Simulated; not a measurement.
# Bands by layer and vacuum level of bilayer ZrBrN, part 4 of 5

How far below the vacuum do the levels of bilayer ZrBrN lie, and where along the normal do they sit?

DFT, LDA, plane-wave PAW, default files, scalar-relativistic.

So far, gap on the k-mesh (eV): step 2 (the crystal that the slab is cut from) 1.52.

## 4. Bands by layer (continued)

Table of broadened DOS, unweighted empty DOS by E, zero at the valence-band maximum; read off at these points:

```
E (eV)  broadened DOS, unweighted empty DOS (states/eV/cell)
 -0.95                                                     0
 -0.85                                                     0
 -0.65                                                     0
 -0.55                                                     0
 -0.35                                                     0
 -0.25                                                     0
 -0.05                                                     0
  0.05                                                     0
  0.25                                                     0
  0.35                                                     0
  0.55                                                     0
  0.65                                                     0
  0.85                                                5.8e-5
  0.95                                                2.9e-4
  1.05                                               0.00123
  1.25                                                0.0123
  1.35                                                0.0295
  1.55                                                0.0984
  1.65                                                 0.141
  1.85                                                 0.218
  1.95                                                 0.275
  2.15                                                 0.529
  2.25                                                 0.760
  2.45                                                  1.67
  2.55                                                  2.57
  2.65                                                  3.92
  2.85                                                  7.63
  2.95                                                  9.41
  3.15                                                  11.7
  3.25                                                  12.3
  3.45                                                  12.9
  3.55                                                  12.8
  3.75                                                  11.5
  3.85                                                  10.6
  4.05                                                  8.93
  4.15                                                  8.44
  4.35                                                  8.08
  4.45                                                  8.06
```

Recipe: projected DOS times atomic cross section and asymmetry factor (unpolarised light, 90° from the beam), occupied states only, Fermi edge at 300 K, a Lorentzian width of 0.2 eV growing by 0.08 eV per eV of binding energy, and a resolution of 0.3 eV. Each atom is damped by exp[−depth/(λ cos θ)], θ = 30° from the normal, λ from the universal curve. Curves are cut 10 eV under the photon energy, above any shell that the free atom's threshold puts out of reach, or at the lower edge of the window: 11.2 eV at 21.2 eV, 28.6 eV at 60 eV, 28.6 eV at 1486.7 eV, 28.6 eV at 2984.3 eV and 28.6 eV at 8047.8 eV. A star in tables and legends marks shells that hold the states left over by the projection (0.4 % of the filled ones), a stand-in for orbitals that the files don't project on. Matrix elements of the solid and inelastic losses aren't modelled, nor non-dipole terms, which matter above 3 keV.

Share of each shell in the spectrum's area (%), by photon energy:

```csv
shell,21.2 eV,60 eV,1486.7 eV,2984.3 eV,8047.8 eV
Br 4s,0.0,4.9,11.5,15.3,25.8
Br 4p,46.4,6.0,21.6,20.0,16.0
Zr 4p,0.0,20.5,55.3,57.5,53.5
Zr 4d,24.7,4.7,6.3,3.2,1.1
N 2s,0.0,13.4,4.2,3.0,2.1
N 2p,28.7,50.1,0.4,0.1,0.0
```

Regions along c: top from 19.5 to 25.9 Å, middle from 12.5 to 17.2 Å. The top region's edge passes close to a layer, so the weights are only a guide.

States with weight above 0.08 nearest the zero at X of the zone, within the window kept, -4.9 to 5.5 eV (levels that the program groups as degenerate share a row):

| E (eV) | weight, total | weight, top | weight, middle |
| --- | --- | --- | --- |
| -3.23 | 2.00 | 0.32 | 0.31 |
| -3.10 | 2.00 | 0.18 | 0.09 |
| -3.09 | 2.00 | 0.20 | 0.03 |
| -2.99 | 2.00 | 0.40 | 0.13 |
| -2.61 | 2.00 | 0.76 | 0.13 |
| -2.36 | 2.00 | 0.09 | 1.24 |
| -1.14 | 2.00 | 0.02 | 1.81 |
| -1.12 | 2.00 | 0.25 | 0.02 |
| -1.11 | 2.00 | 0.15 | 0.11 |
| -1.01 | 2.00 | 0.93 | 0.01 |

States with weight above 0.08 nearest the zero at Γ of the zone, within the window kept, -4.9 to 5.5 eV (levels that the program groups as degenerate share a row):

| E (eV) | weight, total | weight, top | weight, middle |
| --- | --- | --- | --- |
| -1.60 | 1.00 | 0.43 | 0.07 |
| -1.56 | 1.00 | 0.47 | 0.02 |
| -1.55 | 1.00 | 0.05 | 0.72 |
| -1.29 | 1.00 | 0.18 | 0.49 |
| -1.23 | 1.00 | 0.06 | 0.80 |
| -1.00 | 1.00 | 0.27 | 0.33 |
| -0.62 | 1.00 | 0.24 | 0.13 |
| -0.44 | 1.00 | 0.12 | 0.40 |
| -0.06 | 1.00 | 0.08 | 0.03 |
| 0.00 | 1.00 | 0.07 | 0.08 |

States with weight above 0.08 nearest the zero at Y of the zone, within the window kept, -4.9 to 5.5 eV (levels that the program groups as degenerate share a row):

```csv
E (eV),"weight, total","weight, top","weight, middle"
-3.54,2.00,0.18,0.22
-3.52,2.00,0.22,0.01
-3.20,2.00,0.53,0.69
-2.51,2.00,0.61,0.49
-1.82,2.00,0.57,0.26
-1.23,2.00,0.22,1.12
-1.11,2.00,0.05,1.67
-1.01,2.00,0.87,0.01
2.79,2.00,0.32,0.35
2.84,2.00,0.41,0.22
```

States with weight above 0.08 nearest the zero at S of the zone, within the window kept, -4.9 to 5.5 eV (levels that the program groups as degenerate share a row):

```csv
E (eV),"weight, total","weight, top","weight, middle"
-2.76,2.00,0.01,1.58
-2.61,2.00,0.25,0.28
-2.58,2.00,0.94,0.01
-2.46,2.00,0.34,0.30
-1.86,2.00,0.53,0.45
-1.67,2.00,0.34,0.07
-1.64,2.00,0.26,0.93
-1.63,2.00,0.27,0.11
3.07,2.00,0.07,0.58
3.09,2.00,0.60,0.03
```

The largest force component on a free atom is 0.126 eV/Å. The relaxation held a dispersion term that this run leaves out, so the two needn't agree; the term doesn't enter the levels.

## 5. A slab without images along the normal

Cutting the Coulomb interaction along the normal removes the images by another route.

Input file input.yaml:

```yaml
crystal:
  lattice:
    - [3.5410149202, 0.0, 0.0]
    - [0.0, 4.0373725428, 0.0]
    - [0.0, 0.0, 29.7917]
  atoms:
    - { symbol: Br, position: [0.5, 0.5, 0.7344270539] }
    - { symbol: Zr, position: [0.0, 0.5, 0.6656412905] }
    - { symbol: "N", position: [0.0, 0.0, 0.6456330937] }
    - { symbol: "N", position: [0.5, 0.5, 0.6267161728] }
    - { symbol: Zr, position: [0.5, 0.0, 0.6067361851] }
    - { symbol: Br, position: [0.0, 0.0, 0.5382130222] }
    - { symbol: Br, position: [0.5, 0.5, 0.4617869778] }
    - { symbol: Zr, position: [0.0, 0.5, 0.3932638149] }
    - { symbol: "N", position: [0.0, 0.0, 0.3732838272] }
    - { symbol: "N", position: [0.5, 0.5, 0.3543669063] }
    - { symbol: Zr, position: [0.5, 0.0, 0.3343587095] }
    - { symbol: Br, position: [0.0, 0.0, 0.2655729461] }
  periodic: [true, true, false]
kpoints:
  mp_grid: { grid: [8, 6, 1] }
scf:
  occupations: { method: fermi_dirac, width: 0.02 }
  n_extra_bands: 14
hamiltonian:
  xc: lda
  pseudopotentials: { kind: paw }
output:
  forces: true
  write_potential: true
  volumetric_format: []
  dos:
    projected: true
    de: 0.05
    e_range: [-30, 12]
    method: { smearing: { sigma: 0.12, scheme: gaussian } }
```

The run is started by

```
$ dft run input.yaml --threads 4 --pin off --max-ram 12288MiB --backend cpu --events-out ev --progress --plain --runs-dir out
```

Numbers of over 12 decimals in the logs are rounded to 6 here.

What it wrote:

```text
Warning: crystal.periodic: the lattice vector that does not repeat stood 0.000° off the slab's normal, 29.792 Å along it as the deck builds it. The run solves the slab on a vector along the normal, 51.736 Å long, with every atom where it was (on the deck's vector they left 15.82 Å outside them, and the widest stretch free of ions among them is 2.28 Å). A fractional position that the run reports is one of the run's ce [...]
crystal.periodic: the lattice vector that does not repeat stood 0.000° off the slab's normal, 29.792 Å along it as the deck builds it. The run solves the slab on a vector along the normal, 51.736 Å long, with every atom where it was (on the deck's vector they left 15.82 Å outside them, and the widest stretch free of ions among them is 2.28 Å). A fractional position that the run reports is one of the run's cell, which [...]
[...]
Crystal: 12 atoms, lattice volume = 739.637 Å³
Basis set: ecut = 420 eV, 14359 PW (Γ)
Bands: 62, of which v1, the nominal top of the filled ones, is band 48 counted from 1 (47 counted from 0)
Symmetry: 8 space group operations
[...]
k-points: 20 of 48
[...]
SCF iter   1: F=—  HF=-28601.181329 eV  |F-HF|=—  |Δ(HF+E_count)|=         —  Δρ=4.94e-3  dr2=1.99e-1  ethr=1.77e-3  ⟨swp⟩=13.9  Hψ=8632  notcnv=0  defer=17
[...]
SCF iter   9: F=-28601.142955 eV  HF=-28601.142955 eV  |F-HF|=1.61e-8  |Δ(HF+E_count)|=   5.48e-8  Δρ=1.77e-6  dr2=4.47e-8  ethr=1.04e-10  ⟨swp⟩=28.9  Hψ=14241  notcnv=0
SCF 1 converged in 9 iterations: F = -28601.142955 eV  dr2 = 4.47e-8
[...]
SCF converged after 9 iterations
Free energy (F): -28601.142955 eV
[...]
Internal energy: -28601.142955 eV  (E = F + TS)
E sigma→0 (E₀):  -28601.142955 eV
Fermi energy:    -5.605885 eV
[...]
--- Forces (eV/Å), atoms counted from 1 ---
  atom   1  Br     0.00000000     0.00000000     0.12582887
  atom   2  Zr    -0.00000000     0.00000000     0.07108810
  atom   3  N      0.00000000     0.00000000     0.00449725
  atom   4  N      0.00000000     0.00000000     0.01273918
  atom   5  Zr    -0.00000000     0.00000000     0.01746666
  atom   6  Br     0.00000000     0.00000000    -0.02076813
  atom   7  Br     0.00000000     0.00000000     0.02076813
  atom   8  Zr    -0.00000000     0.00000000    -0.01746666
  atom   9  N      0.00000000     0.00000000    -0.01273918
  atom  10  N     -0.00000000     0.00000000    -0.00449725
  atom  11  Zr     0.00000000     0.00000000    -0.07108810
  atom  12  Br    -0.00000000     0.00000000    -0.12582887
  max |Σ_I F_I| component: 2.48e-24 eV/Å
--- Band table (eV; the first three rows and the last of 20) ---
  k-point 0: bands = [... 44 lower, -7.1025, -6.9198, -6.5399, -6.4794, -4.7196, -4.7194, -3.3191, -3.2801, ... 10 higher]
  k-point 1: bands = [... 44 lower, -7.3191, -7.1635, -6.8257, -6.8074, -4.0323, -4.0190, -3.4121, -3.3609, ... 10 higher]
  k-point 2: bands = [... 44 lower, -7.5078, -7.4729, -7.4632, -7.4044, -3.5043, -3.4968, -3.4316, -3.3326, ... 10 higher]
  k-point 19: bands = [... 44 lower, -8.1180, -8.1180, -8.1116, -8.1116, -3.4112, -3.4112, -3.3928, -3.3928, ... 10 higher]
  ° read free of the cell's end (the report's vacuum.weakly_bound_levels)
```

It took 19 s on 4 threads of Intel Xeon Platinum 8488C (Sapphire Rapids), shared host; peak memory 1.9 GiB.

This step gave:

```
free energy  : -28601.1430 eV
Fermi energy : -5.606 eV
```

Maxima picked by a test of local sharpness, so broad peaks and shoulders can be missing; peaks within 0.45 eV of a curve's cut are left out. Valence peaks, by row:

```csv
photon energy (eV),binding energy (eV),height (% of the maximum within 13 eV),main shell,its share (%)
21.2,3.577,100,Zr 4d,42
21.2,2.727,71.65,Br 4p,51.16
21.2,1.577,80.54,Br 4p,63.67
40.8,26.18,105.9,Zr 4p,96.54
40.8,14.08,8.267,Br 4s,50
40.8,12.48,20.47,N 2s,66.98
40.8,3.577,100,N 2p,61.28
40.8,1.127,64.28,N 2p,68.92
1487,26.18,348.1,Zr 4p,99.4
1487,14.13,93.88,Br 4s,93.11
1487,12.53,37.01,N 2s,61.82
1487,3.577,78.97,Br 4p,57.42
1487,2.677,82.68,Br 4p,78.85
1487,1.627,100,Br 4p,88.92
5950,26.18,458.2,Zr 4p,99.53
5950,14.13,209.9,Br 4s,97.09
5950,2.627,79.59,Br 4p,87.14
5950,1.627,100,Br 4p,93.9
```

The planar mean, electrostatic potential oscillates, so the rows of the table below give means over windows of 2.01 Å about each position, cut where the curve ends. Its maxima inside the range that stand out by 2 % of the span (Å: eV): 8.8: 1.24, 10.8: -10.6, 12.8: 1.16, 14.9: 4.42, 17.0: 1.23, 19.0: -10.5, 21.0: 1.32. Its minima: 7.9: -5.93, 10.2: -11.6, 11.4: -11.7, 13.8: -5.97, 16.1: -6.02, 18.4: -11.7, 19.5: -11.7, 21.8: -5.95.

From the valence-band maximum. Table of planar mean, electrostatic potential by z; means over each step:

z (Å), planar mean, electrostatic potential (eV) and a bar from the least value:
```
     1.00        6.5 ##############################
     3.01        6.5 ##############################
     5.02        6.5 ##############################
     7.03        1.8 ######################
     9.04       -3.6 #############
    11.05      -10.8 
    13.06       -2.8 ##############
    15.07        0.2 ###################
    17.08       -3.5 #############
    19.09      -10.9 
    21.10       -2.9 ##############
    23.11        3.9 ##########################
    25.12        6.5 ##############################
    27.13        6.5 ##############################
    29.14        6.5 ##############################
    31.15        6.5 ##############################
    33.16        6.5 ##############################
    35.17        6.5 ##############################
    37.18        6.5 ##############################
    39.20        6.5 ##############################
    41.20        6.5 ##############################
    43.21        6.5 ##############################
    45.23        6.5 ##############################
    47.23        6.5 ##############################
    49.24        6.5 ##############################
    51.25        6.5 ##############################
```

Spectra as before, but with a recipe of its own (widths, and in some runs the light), which changes peak heights and what is resolved: Gaussian 0.2 eV, Lorentzian 0.2 eV plus 0.03 times the binding energy, linear light, analyser at 54.7°, emission 45° from the normal, Fermi edge at 77 K; some photon energies differ too.

Side by side:

| quantity | this run | base run | difference |
| --- | --- | --- | --- |
| ionisation potential, upper face (eV) | 6.4793 | 6.4795 | -2.0e-4 |
| upper vacuum level less the lowest empty level (Kohn–Sham affinity) (eV) | 4.7195 | 4.7199 | -4.0e-4 |
| gap on the k-mesh (eV) | 1.7597 | 1.7597 | 4.0e-5 |

The ionisation potential, upper vacuum level less the lowest empty level (Kohn–Sham affinity) and gap on the k-mesh move by 0.00 eV at most against the base run, so this change doesn't matter for them.

## 6. Constant-energy maps

Analysers record intensity over the zone at fixed energy, so the same weights are taken on a square grid of wave vectors.

input.yaml: that of step 5 with these lines changed.

```diff
@@ -18,3 +18,2 @@
     - { symbol: Br, position: [0.0, 0.0, 0.2655729461] }
-  periodic: [true, true, false]
 kpoints:
@@ -31,6 +30,18 @@
   volumetric_format: []
-  dos:
-    projected: true
-    de: 0.05
-    e_range: [-30, 12]
-    method: { smearing: { sigma: 0.12, scheme: gaussian } }
+  eigenstates:
+    kpoints:
+      - [0.3868358, 0.3008862, 0.0]
+      - [0.4634813, 0.3008862, 0.0]
+      - [-0.4598731, 0.3008862, 0.0]
+      - [-0.3832276, 0.3008862, 0.0]
+      - [-0.3065821, 0.3008862, 0.0]
+      - [-0.2299366, 0.3008862, 0.0]
+      # [... 73 more points ...]
+      - [-0.0766455, 0.0, 0.0]
+      - [0.0, 0.0, 0.0]
+    e_range: [-3.0, 1.5]
+    unfold:
+      supercell_matrix: [[1, 0, 0], [0, 1, 0], [0, 0, 1]]
+      layers:
+        axis: 3
+        edges: [0.131307, 0.344362, 0.42121, 0.57879, 0.655637, 0.868692]
```

What it wrote:

```text
[...]
Crystal: 12 atoms, lattice volume = 425.914 Å³
Basis set: ecut = 420 eV, 8257 PW (Γ)
Bands: 62, of which v1, the nominal top of the filled ones, is band 48 counted from 1 (47 counted from 0)
Symmetry: 8 space group operations
[...]
k-points: 20 of 48
[...]
SCF iter   1: F=—  HF=-28601.182755 eV  |F-HF|=—  |Δ(HF+E_count)|=         —  Δρ=6.49e-3  dr2=1.97e-1  ethr=1.77e-3  ⟨swp⟩=9.8  Hψ=6266  notcnv=0  defer=13
[...]
SCF iter   8: F=-28601.142794 eV  HF=-28601.142794 eV  |F-HF|=4.95e-9  |Δ(HF+E_count)|=   3.59e-7  Δρ=3.98e-6  dr2=8.46e-8  ethr=1.04e-10  ⟨swp⟩=20.6  Hψ=12178  notcnv=0
SCF 1 converged in 8 iterations: F = -28601.142794 eV  dr2 = 8.46e-8
[...]
SCF converged after 8 iterations
Free energy (F): -28601.142794 eV
[...]
Internal energy: -28601.142794 eV  (E = F + TS)
E sigma→0 (E₀):  -28601.142794 eV
Fermi energy:    2.040007 eV
[...]
--- Forces (eV/Å), atoms counted from 1 ---
  atom   1  Br     0.00000000     0.00000000     0.12587559
  atom   2  Zr     0.00000000     0.00000000     0.07147407
  atom   3  N      0.00000000     0.00000000     0.00516103
  atom   4  N     -0.00000000     0.00000000     0.01298064
  atom   5  Zr     0.00000000     0.00000000     0.01744440
  atom   6  Br     0.00000000     0.00000000    -0.02089816
  atom   7  Br     0.00000000     0.00000000     0.02089816
  atom   8  Zr     0.00000000     0.00000000    -0.01744440
  atom   9  N     -0.00000000     0.00000000    -0.01298064
  atom  10  N      0.00000000     0.00000000    -0.00516103
  atom  11  Zr     0.00000000     0.00000000    -0.07147407
  atom  12  Br     0.00000000     0.00000000    -0.12587559
  max |Σ_I F_I| component: 5.55e-17 eV/Å
--- Band table (eV; the first three rows and the last of 20) ---
  k-point 0: bands = [... 44 lower, 0.5433, 0.7261, 1.1059, 1.1666, 2.9262, 2.9265, 4.3268, 4.3658, ... 10 higher]
  k-point 1: bands = [... 44 lower, 0.3267, 0.4824, 0.8201, 0.8384, 3.6135, 3.6269, 4.2338, 4.2850, ... 10 higher]
  k-point 2: bands = [... 44 lower, 0.1380, 0.1730, 0.1826, 0.2415, 4.1416, 4.1490, 4.2143, 4.3132, ... 10 higher]
  k-point 19: bands = [... 44 lower, -0.4721, -0.4721, -0.4657, -0.4657, 4.2347, 4.2347, 4.2531, 4.2531, ... 10 higher]
```

The job ended after 27 s (4 threads; peak memory 1.6 GiB).

This step gave:

```yaml
free_energy: -28601.1428 eV
fermi_energy: 2.040 eV
```

A(k, E = -0.30 eV), top over kx and ky. Zero: valence-band maximum; centre [0, 0, 0]; axes [1, 0, 0], [0, 1, 0].

Values in eV⁻¹, 12 rows by 16 columns, each cell a mean:
```
0.091 0.091 0.092 0.088 0.068 0.057 0.069 0.096 0.096 0.069 0.057 0.068 0.088 0.092 0.091 0.091
0.041 0.040 0.040 0.041 0.040 0.042 0.060 0.089 0.089 0.060 0.042 0.040 0.041 0.040 0.040 0.041
0.044 0.043 0.043 0.044 0.042 0.042 0.059 0.089 0.089 0.059 0.042 0.042 0.044 0.043 0.043 0.044
0.119 0.109 0.112 0.112 0.082 0.064 0.076 0.104 0.104 0.076 0.064 0.082 0.112 0.112 0.109 0.119
0.186 0.151 0.159 0.183 0.148 0.133 0.198 0.299 0.299 0.198 0.133 0.148 0.183 0.159 0.151 0.186
0.117 0.113 0.114 0.116 0.115 0.149 0.295 0.388 0.388 0.295 0.149 0.115 0.116 0.114 0.113 0.117
0.117 0.113 0.114 0.116 0.115 0.149 0.295 0.388 0.388 0.295 0.149 0.115 0.116 0.114 0.113 0.117
0.186 0.151 0.159 0.183 0.148 0.133 0.198 0.299 0.299 0.198 0.133 0.148 0.183 0.159 0.151 0.186
0.119 0.109 0.112 0.112 0.082 0.064 0.076 0.104 0.104 0.076 0.064 0.082 0.112 0.112 0.109 0.119
0.044 0.043 0.043 0.044 0.042 0.042 0.059 0.089 0.089 0.059 0.042 0.042 0.044 0.043 0.043 0.044
0.041 0.040 0.040 0.041 0.040 0.042 0.060 0.089 0.089 0.060 0.042 0.040 0.041 0.040 0.040 0.041
0.091 0.091 0.092 0.088 0.068 0.057 0.069 0.096 0.096 0.069 0.057 0.068 0.088 0.092 0.091 0.091
```
Columns: kx (Å⁻¹) from -1.09 to 1.09; rows upwards: ky (Å⁻¹) from -1.09 to 1.09.

A(k, E = -0.80 eV), top over kx and ky. Zero: valence-band maximum; centre [0, 0, 0]; axes [1, 0, 0], [0, 1, 0].

Ten even steps from '_' (0.08 eV⁻¹) to '@' (1.26 eV⁻¹):
```
--****--==::..--##--..::==--****--
______________..++..______________
______________..++..______________
______________..++..______________
::----::..____::**::____..::----::
::++++::::----++@@++----::::++++::
::++++::......--%%--......::++++::
********++--::++**++::--++********
##****##****--++==++--****##****##
********++--::++**++::--++********
::++++::......--%%--......::++++::
::++++::::----++@@++----::::++++::
::----::..____::**::____..::----::
______________..++..______________
______________..++..______________
______________..++..______________
--****--==::..--##--..::==--****--
```
Columns: kx (Å⁻¹) from -1.09 to 1.09; rows upwards: ky (Å⁻¹) from -1.09 to 1.09.

Levels are drawn here with a half width of 0.15 eV, so heights of A(k,E) don't compare between steps with other widths.

In the map at -0.30 eV the intensity peaks 0.14 Å⁻¹ from the map's centre (the map runs past the first zone), and 23 % of the points pass 30 % of that peak; the grid step of 0.14 Å⁻¹ is coarse against sharp contours.

(Part 4 of 5 ends here.)

[Logs are printed without paths, hosts, clocks, repeated set-up lines and the standing remarks that a program may print on its own settings, such as how far it seeks lower states.]

[Hosts, paths, dates, database ids (printed as entryN), source tags and the programs' standing remarks are cut or masked in the printed files.]

[Maps of the electrostatic potential energy from the program leave out the sawtooth potential of an applied field or a dipole correction, so their vacuum need not be flat; work functions include it.]
